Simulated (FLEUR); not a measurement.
# Collinear magnetic orders of V2O3 (Karelianite) with FLEUR, part 2 of 3

Aim: find out whether V2O3 (Karelianite) carries moments, and which collinear order costs least.

FLEUR MaX-R8.1; PBE with U = 3.2 eV on V d; all-electron FLAPW, Dirac cores, scalar-relativistic bands.

So far, largest spin moment in the muffin-tin sphere (μB): step 2 (order 1, typed as ferro ++++) 1.88.

**3. Order 2, typed as antiferro +-+-**

Reversing part of the moments tests the sign of the couplings between them.

inp.xml reads:

```
<?xml version="1.0" encoding="UTF-8" standalone="no"?>
<fleurInput fleurInputVersion="0.39">
   <comment>
      V2O3
   </comment>
   <calculationSetup>
      <cutoffs Kmax="4.4" Gmax="13.2" GmaxXC="13.2" numbands="0"/>
      <scfLoop itmax="120" minDistance="0.0001" maxIterBroyd="15" imix="Anderson" alpha="0.05" precondParam="0.0" spinf="2.0" sdNocoIR="T"/>
      <coreElectrons ctail="T" frcor="F" kcrel="0" coretail_lmax="0"/>
      <xcFunctional name="pbe" relativisticCorrections="F"/>
      <magnetism jspins="2"/>
      <soc l_soc="F" theta="0.0" phi="0.0" spav="F"/>
      <expertModes spex="0" secvar="F"/>
      <geometryOptimization l_f="F" forcealpha="1.0" forcemix="BFGS" epsdisp="0.00001" epsforce="0.00001"/>
      <ldaU l_linMix="F" mixParam="0.05" spinf="1.0"/>
   </calculationSetup>
   <cell>
      <bzIntegration valenceElectrons="88.0" mode="hist" fermiSmearingEnergy="0.00183747">
         <kPointListSelection listName="default-1"/>
         <xi:include xmlns:xi="http://www.w3.org/2001/XInclude" href="kpts.xml"> </xi:include>
      </bzIntegration>
      <xi:include xmlns:xi="http://www.w3.org/2001/XInclude" href="sym.xml"> </xi:include>
      <bulkLattice scale="1.0">
         <bravaisMatrix>
            <row-1>    4.6789618844907022     2.7013999035429768     8.8199817321534084</row-1>
            <row-2>   -4.6789618844907022     2.7013999035429768     8.8199817321534084</row-2>
            <row-3>    0.0000000000000000    -5.4027998070670566     8.8199817321534084</row-3>
         </bravaisMatrix>
      </bulkLattice>
   </cell>
   <atomSpecies>
      <species name="Vanadium (2.001" element="V" atomicNumber="23">
         <mtSphere radius="2.31" gridPoints="763" logIncrement="0.016"/>
         <atomicCutoffs lmax="8" lnonsphr="6"/>
         <electronConfig flipSpins="F">
            <coreConfig>(1s1/2) (2s1/2) (2p1/2) (2p3/2)</coreConfig>
            <valenceConfig>(3s1/2) (3p1/2) (3p3/2) (4s1/2) (3d3/2) (3d5/2)</valenceConfig>
            <stateOccupation state="(3d3/2)" spinUp="0.7005" spinDown="0.4995"/>
            <stateOccupation state="(3d5/2)" spinUp="1.8" spinDown="0.0"/>
         </electronConfig>
         <energyParameters s="4" p="4" d="3" f="4"/>
         <ldaU l="2" U="3.2" J="0.0" l_amf="F"/>
         <lo type="SCLO" l="0" n="3" eDeriv="0"/>
         <lo type="SCLO" l="1" n="3" eDeriv="0"/>
      </species>
      <species name="Vanadium (-2.001" element="V" atomicNumber="23">
         <mtSphere radius="2.31" gridPoints="763" logIncrement="0.016"/>
         <atomicCutoffs lmax="8" lnonsphr="6"/>
         <electronConfig flipSpins="F">
            <coreConfig>(1s1/2) (2s1/2) (2p1/2) (2p3/2)</coreConfig>
            <valenceConfig>(3s1/2) (3p1/2) (3p3/2) (4s1/2) (3d3/2) (3d5/2)</valenceConfig>
            <stateOccupation state="(3d3/2)" spinUp="0.4995" spinDown="0.7005"/>
            <stateOccupation state="(3d5/2)" spinUp="0.0" spinDown="1.8"/>
         </electronConfig>
         <energyParameters s="4" p="4" d="3" f="4"/>
         <ldaU l="2" U="3.2" J="0.0" l_amf="F"/>
         <lo type="SCLO" l="0" n="3" eDeriv="0"/>
         <lo type="SCLO" l="1" n="3" eDeriv="0"/>
      </species>
      <species name="Oxygen (O)" element="O" atomicNumber="8">
         <mtSphere radius="1.31" gridPoints="433" logIncrement="0.024"/>
         <atomicCutoffs lmax="6" lnonsphr="4"/>
         <electronConfig flipSpins="F">
            <coreConfig>(1s1/2)</coreConfig>
            <valenceConfig>(2s1/2) (2p1/2) (2p3/2)</valenceConfig>
            <stateOccupation state="(2p1/2)" spinUp="0.666667" spinDown="0.666667"/>
            <stateOccupation state="(2p3/2)" spinUp="1.333333" spinDown="1.333333"/>
         </electronConfig>
         <energyParameters s="2" p="2" d="3" f="4"/>
      </species>
   </atomSpecies>
   <atomGroups>
      <atomGroup species="Vanadium (2.001">
         <relPos label="                   1">.3463000000 .3463000000 .3463000000</relPos>
         <relPos label="                   3">-.3463000000 -.3463000000 -.3463000000</relPos>
         <force calculate="T" relaxXYZ="TTT"/>
      </atomGroup>
      <atomGroup species="Vanadium (-2.001">
         <relPos label="                   2">.1537000000 .1537000000 .1537000000</relPos>
         <relPos label="                   4">-.1537000000 -.1537000000 -.1537000000</relPos>
         <force calculate="T" relaxXYZ="TTT"/>
      </atomGroup>
      <atomGroup species="Oxygen (O)">
         <relPos label="                   5">-.4350000000 -.0650000000 1.000/4.000</relPos>
         <relPos label="                   6">1.000/4.000 -.4350000000 -.0650000000</relPos>
         <relPos label="                   7">-.0650000000 1.000/4.000 -.4350000000</relPos>
         <relPos label="                   8">.4350000000 .0650000000 -1.000/4.000</relPos>
         <relPos label="                   9">-1.000/4.000 .4350000000 .0650000000</relPos>
         <relPos label="                  10">.0650000000 -1.000/4.000 .4350000000</relPos>
         <force calculate="T" relaxXYZ="TTT"/>
      </atomGroup>
   </atomGroups>
   <output dos="F" band="F" slice="F">
      <bandDOS minEnergy="-.5*Htr" maxEnergy="0.5*Htr" sigma="0.015" storeEVData="T"/>
      <plotting iplot="0" polar="F">
         <plot TwoD="T" vec1="  1.0  0.0  0.0" vec2="  0.0  1.0  0.0" vec3="  0.0  0.0  1.0" zero="  0.0  0.0  0.0" file="plot"/>
      </plotting>
      <moessbauerParams electricFieldGradient="F" isomerShift="F" coreHyperfine="F" valenceHyperfine="F"/>
   </output>
</fleurInput>
```

crystal.txt reads:

```
V2O3
&input film=F cartesian=F /
2.47599999999  1.42951926651  4.66733333330
-2.47599999999  1.42951926651  4.66733333330
0.00000000000  -2.85903853301  4.66733333330
1.8897261246
1.0 1.0 1.0

10
23 0.34630000000  0.34630000000  0.34630000000 : 2.001
23 0.15370000000  0.15370000000  0.15370000000 : -2.001
23 0.65370000000  0.65370000000  0.65370000000 : 2.001
23 0.84630000000  0.84630000000  0.84630000000 : -2.001
8 0.56500000000  0.93500000000  0.25000000000
8 0.25000000000  0.56500000000  0.93500000000
8 0.93500000000  0.25000000000  0.56500000000
8 0.43500000000  0.06500000000  0.75000000000
8 0.75000000000  0.43500000000  0.06500000000
8 0.06500000000  0.75000000000  0.43500000000

&kpt div1=6 div2=6 div3=6 gamma=T /
```

Run with:

```bash
$ OMP_NUM_THREADS=1 inpgen -f crystal.txt > inpgen.log  # inp.xml is then edited as shown
$ OMP_NUM_THREADS=1 mpirun -n 4 fleur_MPI > fleur.log
```

The log of the run:

```text
[banner, memory and clock lines left out]
Welcome to FLEUR        (www.flapw.de)
      MaX-Release 8.1          (www.max-centre.eu)

 ========== k-point set info ==========
 Selected k-point list: default-1
 k-point list type: mesh
 6 x 6 x 6
 Number of k points: 40

 ------------Calculation Setup---------------------------
 Number of PE/node        :            4
 Number of OMP-threads    :            1
 k-points in parallel     :            4
 pe's per k-point         :            1
 No of k-point loops      :           10
 Eigenvalue solver        :       lapack
 Number of basis functions:         1044
 Approximate size of matrices (H+S) per k-point:         0.016 GB
 no density matrix found ... skipping LDA+U
 Reset of history
 Iteration:     1   Distance:      29.71710730 me/bohr^3
 Iteration:     2   Distance:      27.23116507 me/bohr^3
 Iteration:     3   Distance:      23.22571915 me/bohr^3
 Iteration:     4   Distance:      12.22301566 me/bohr^3
 Iteration:     5   Distance:      12.73548334 me/bohr^3
 Iteration:     6   Distance:      10.25961879 me/bohr^3
 Iteration:     7   Distance:       3.59357262 me/bohr^3
 Iteration:     8   Distance:       2.94005813 me/bohr^3
 Iteration:     9   Distance:       4.18026195 me/bohr^3
 Invalid elements in DFT+U matrix after mixing:
 Reset of history
 Iteration:    10   Distance:       1.71326236 me/bohr^3
[... 12 iterations left out ...]
 Iteration:    23   Distance:       0.00679700 me/bohr^3
 Iteration:    24   Distance:       0.00284893 me/bohr^3
 Iteration:    25   Distance:       0.00285259 me/bohr^3
 Iteration:    26   Distance:       0.00272063 me/bohr^3
 Iteration:    27   Distance:       0.00117604 me/bohr^3
 Iteration:    28   Distance:       0.00073626 me/bohr^3
 Iteration:    29   Distance:       0.00041013 me/bohr^3
 Iteration:    30   Distance:       0.00039180 me/bohr^3
 Iteration:    31   Distance:       0.00014026 me/bohr^3
 Iteration:    32   Distance:       0.00005061 me/bohr^3

 ********************************************************************
 Run finished successfully
 Stop message:
   all done
 ********************************************************************

--- out.xml (last complete iteration) ---
<iteration numberForCurrentRun="   32" overallNumber="   32">
         [... left out ...]
         <bandgap value="0.9139200838" units="eV"/>
         <sumValenceSingleParticleEnergies value="-37.8318877745" units="Htr"/>
         <FermiEnergy value="0.3262115067" units="Htr"/>
         <valenceDensity>
            <mtCharges spin="1">
               <mtCharge atomType="1" total="6.6293364" s="1.1155689" p="3.1505865" d="2.2910888" f="0.0527833"/>
               <mtCharge atomType="2" total="4.8796931" s="1.1083578" p="3.1435990" d="0.5554803" f="0.0517762"/>
               <mtCharge atomType="3" total="2.0966694" s="0.6440709" p="1.4500806" d="0.0021991" f="0.0002667"/>
            </mtCharges>
            <mtCharges spin="2">
               <mtCharge atomType="1" total="4.8796943" s="1.1083578" p="3.1435991" d="0.5554814" f="0.0517762"/>
               <mtCharge atomType="2" total="6.6293351" s="1.1155688" p="3.1505864" d="2.2910876" f="0.0527833"/>
               <mtCharge atomType="3" total="2.0966693" s="0.6440709" p="1.4500806" d="0.0021991" f="0.0002667"/>
            </mtCharges>
            <spinDependentCharge spin="1" total="44.0000000" interstitial="8.4019247" mtSpheres="35.5980753"/>
            <spinDependentCharge spin="2" total="44.0000000" interstitial="8.4019252" mtSpheres="35.5980748"/>
            <totalCharge value="88.0000000000"/>
         </valenceDensity>
         [... left out ...]
         <magneticMomentsInMTSpheres units="muBohr">
            <globalMagMoment atomType="1" vec="0.00000   0.00000   1.74964"/>
            <localMagMoment atomType="1" vec="0.00000   0.00000   1.74964"/>
            <globalMagMoment atomType="2" vec="0.00000   0.00000  -1.74964"/>
            <localMagMoment atomType="2" vec="0.00000   0.00000  -1.74964"/>
            <globalMagMoment atomType="3" vec="0.00000   0.00000   0.00000"/>
            <localMagMoment atomType="3" vec="0.00000   0.00000   0.00000"/>
         </magneticMomentsInMTSpheres>
         [... left out ...]
         <totalEnergy value="    -4248.7845546912" units="Htr">
            <sumOfEigenvalues value="    -2433.0820624134">
               <coreElectrons value="-2395.2501746389"/>
               <valenceElectrons value="-37.8318877745"/>
            </sumOfEigenvalues>
            <densityCoulombPotentialIntegral value="-6419.3143537206"/>
            <densityEffectivePotentialIntegral value="-6721.2326376766"/>
            <chargeDenXCDenIntegral value="-233.2919632058"/>
            <FockExchangeEnergyValence value="0.0000000000"/>
            <FockExchangeEnergyCore value="0.0000000000"/>
         [... left out ...]
            <dftUCorrection value="-0.4087738597"/>
            <tkbTimesEntropy value="0.0000000000"/>
            <freeEnergy value="-4248.7845546912"/>
            <extrapolationTo0K value="-4248.7845546912"/>
         </totalEnergy>
         [... left out ...]
         <ldaUDensityMatrixConvergence>
            <distance spin="1" distance="0.000003"/>
            <distance spin="2" distance="0.000003"/>
         </ldaUDensityMatrixConvergence>
         <densityConvergence units="me/bohr^3">
            <chargeDensity spin="1" distance="0.0000297988"/>
            <chargeDensity spin="2" distance="0.0000253918"/>
            <overallChargeDensity distance="0.0000506057"/>
            <spinDensity distance="0.0000224609"/>
         </densityConvergence>
      </iteration>
```

The job ended after 5.7 min (4 MPI ranks of Intel Xeon Platinum 8488C (Sapphire Rapids), shared host; peak memory 0.56 GiB; 23 min of CPU time).

Spin moment in the muffin-tin sphere by atom:

```
atom  spin moment in the muffin-tin sphere (μB)
  V1                                       1.75
  V2                                      -1.75
  V3                                       1.75
  V4                                      -1.75
  O5                                       0.00
  O6                                       0.00
  O7                                       0.00
  O8                                       0.00
  O9                                       0.00
 O10                                       0.00
```

Read from the output:

```
free energy                                                       : -115615.3176 eV
program's band gap on this mesh (in a metal only a level spacing) : 0.9139 eV
magnetization                                                     : 0 μB
final state                                                       : antiferromagnetic
```

It lies 16.6 meV a seeded atom over the first start, and its largest moment is 1.75 μB against 1.88 μB.

**4. Order 3, typed as antiferro +--+**

Reversing part of the moments tests the sign of the couplings between them.

inp.xml: that of step 3 with these lines changed.

```diff
@@ -74,3 +74,3 @@
          <relPos label="                   1">.3463000000 .3463000000 .3463000000</relPos>
-         <relPos label="                   3">-.3463000000 -.3463000000 -.3463000000</relPos>
+         <relPos label="                   4">-.1537000000 -.1537000000 -.1537000000</relPos>
          <force calculate="T" relaxXYZ="TTT"/>
@@ -79,3 +79,3 @@
          <relPos label="                   2">.1537000000 .1537000000 .1537000000</relPos>
-         <relPos label="                   4">-.1537000000 -.1537000000 -.1537000000</relPos>
+         <relPos label="                   3">-.3463000000 -.3463000000 -.3463000000</relPos>
          <force calculate="T" relaxXYZ="TTT"/>
```

crystal.txt: that of step 3 with these lines changed.

```diff
@@ -11,4 +11,4 @@
 23 0.15370000000  0.15370000000  0.15370000000 : -2.001
-23 0.65370000000  0.65370000000  0.65370000000 : 2.001
-23 0.84630000000  0.84630000000  0.84630000000 : -2.001
+23 0.65370000000  0.65370000000  0.65370000000 : -2.001
+23 0.84630000000  0.84630000000  0.84630000000 : 2.001
 8 0.56500000000  0.93500000000  0.25000000000
```

The log of the run:

```text
[banner, memory and clock lines left out]
Welcome to FLEUR        (www.flapw.de)
      MaX-Release 8.1          (www.max-centre.eu)

 ========== k-point set info ==========
 Selected k-point list: default-1
 k-point list type: mesh
 6 x 6 x 6
 Number of k points: 32

 [... set-up left out ...]
 no density matrix found ... skipping LDA+U
 Reset of history
 Iteration:     1   Distance:      29.40351082 me/bohr^3
 Iteration:     2   Distance:      27.07330155 me/bohr^3
 Iteration:     3   Distance:      23.16490908 me/bohr^3
 Iteration:     4   Distance:      12.83291216 me/bohr^3
[...]
[... left out ...]
            <freeEnergy value="-4248.7890043177"/>
            <extrapolationTo0K value="-4248.7890043177"/>
         </totalEnergy>
         [... left out ...]
         <ldaUDensityMatrixConvergence>
            <distance spin="1" distance="0.000002"/>
            <distance spin="2" distance="0.000002"/>
         </ldaUDensityMatrixConvergence>
         <densityConvergence units="me/bohr^3">
            <chargeDensity spin="1" distance="0.0000234851"/>
            <chargeDensity spin="2" distance="0.0000234877"/>
            <overallChargeDensity distance="0.0000360081"/>
            <spinDensity distance="0.0000301639"/>
         </densityConvergence>
      </iteration>
```

Run time: 9.9 min. Hardware: 4 MPI ranks; peak memory 0.6 GiB; 40 min of CPU time.

Spin moment in the muffin-tin sphere by atom:

```
atom  spin moment in the muffin-tin sphere (μB)
  V1                                       1.77
  V2                                      -1.77
  V3                                      -1.77
  V4                                       1.77
  O5                                       0.00
  O6                                       0.00
  O7                                       0.00
  O8                                       0.00
  O9                                       0.00
 O10                                       0.00
```

Numbers from this step:

```
free energy                                                       : -115615.4387 eV
program's band gap on this mesh (in a metal only a level spacing) : 0.8901 eV
magnetization                                                     : 0 μB
final state                                                       : antiferromagnetic
```

It lies 13.6 meV a seeded atom under the first start, and its largest moment is 1.77 μB against 1.88 μB.

**5. Run 4 (antiferro ++--)**

Reversing part of the moments tests the sign of the couplings between them.

inp.xml: that of step 4 with these lines changed.

```diff
@@ -74,3 +74,3 @@
          <relPos label="                   1">.3463000000 .3463000000 .3463000000</relPos>
-         <relPos label="                   4">-.1537000000 -.1537000000 -.1537000000</relPos>
+         <relPos label="                   2">.1537000000 .1537000000 .1537000000</relPos>
          <force calculate="T" relaxXYZ="TTT"/>
@@ -78,4 +78,4 @@
       <atomGroup species="Vanadium (-2.001">
-         <relPos label="                   2">.1537000000 .1537000000 .1537000000</relPos>
          <relPos label="                   3">-.3463000000 -.3463000000 -.3463000000</relPos>
+         <relPos label="                   4">-.1537000000 -.1537000000 -.1537000000</relPos>
          <force calculate="T" relaxXYZ="TTT"/>
@@ -86,2 +86,5 @@
          <relPos label="                   7">-.0650000000 1.000/4.000 -.4350000000</relPos>
+         <force calculate="T" relaxXYZ="TTT"/>
+      </atomGroup>
+      <atomGroup species="Oxygen (O)">
          <relPos label="                   8">.4350000000 .0650000000 -1.000/4.000</relPos>
```

crystal.txt: that of step 4 with these lines changed.

```diff
@@ -10,5 +10,5 @@
 23 0.34630000000  0.34630000000  0.34630000000 : 2.001
-23 0.15370000000  0.15370000000  0.15370000000 : -2.001
+23 0.15370000000  0.15370000000  0.15370000000 : 2.001
 23 0.65370000000  0.65370000000  0.65370000000 : -2.001
-23 0.84630000000  0.84630000000  0.84630000000 : 2.001
+23 0.84630000000  0.84630000000  0.84630000000 : -2.001
 8 0.56500000000  0.93500000000  0.25000000000
```

The log of the run:

```text
[banner, memory and clock lines left out]
Welcome to FLEUR        (www.flapw.de)
      MaX-Release 8.1          (www.max-centre.eu)

 ========== k-point set info ==========
 Selected k-point list: default-1
 k-point list type: mesh
 6 x 6 x 6
 Number of k points: 32

 [... set-up left out ...]
 no density matrix found ... skipping LDA+U
 Reset of history
 Iteration:     1   Distance:      29.62007387 me/bohr^3
 Iteration:     2   Distance:      27.30109668 me/bohr^3
 Iteration:     3   Distance:      23.31012180 me/bohr^3
 Iteration:     4   Distance:      11.95222030 me/bohr^3
[...]
[... left out ...]
            <freeEnergy value="-4248.7417043456"/>
            <extrapolationTo0K value="-4248.7405740692"/>
         </totalEnergy>
         [... left out ...]
         <ldaUDensityMatrixConvergence>
            <distance spin="1" distance="0.000004"/>
            <distance spin="2" distance="0.000004"/>
         </ldaUDensityMatrixConvergence>
         <densityConvergence units="me/bohr^3">
            <chargeDensity spin="1" distance="0.0000343330"/>
            <chargeDensity spin="2" distance="0.0000344376"/>
            <overallChargeDensity distance="0.0000644843"/>
            <spinDensity distance="0.0000238994"/>
         </densityConvergence>
      </iteration>
```

The job ended after 15 min (4 MPI ranks; peak memory 0.59 GiB; 59 min of CPU time).

This step gave:

```
free energy                                                       : -115614.1516 eV
program's band gap on this mesh (in a metal only a level spacing) : 2.00e-4 eV
magnetization                                                     : 0 μB
final state                                                       : antiferromagnetic
largest moment                                                    : 1.750 μB
```

It lies 308 meV a seeded atom over the first start (under a U so large a difference can come mostly from another filling of the orbitals), and its largest moment is 1.75 μB against 1.88 μB.

(Part 2 of 3 ends here.)

[Logs and program files are shortened in this print: banners, set-up blocks, solver, clock and traceback lines can be left out without a mark of their own.]

[Logs are printed without paths, hosts, clocks, repeated set-up lines and the standing remarks that a program may print on its own settings, such as how far it seeks lower states.]

[Hosts, paths, dates, database ids (printed as entryN), source tags and the programs' standing remarks are cut or masked in the printed files.]

[Where a cell is said to come from a database of computed structures, the database is the Materials Project.]
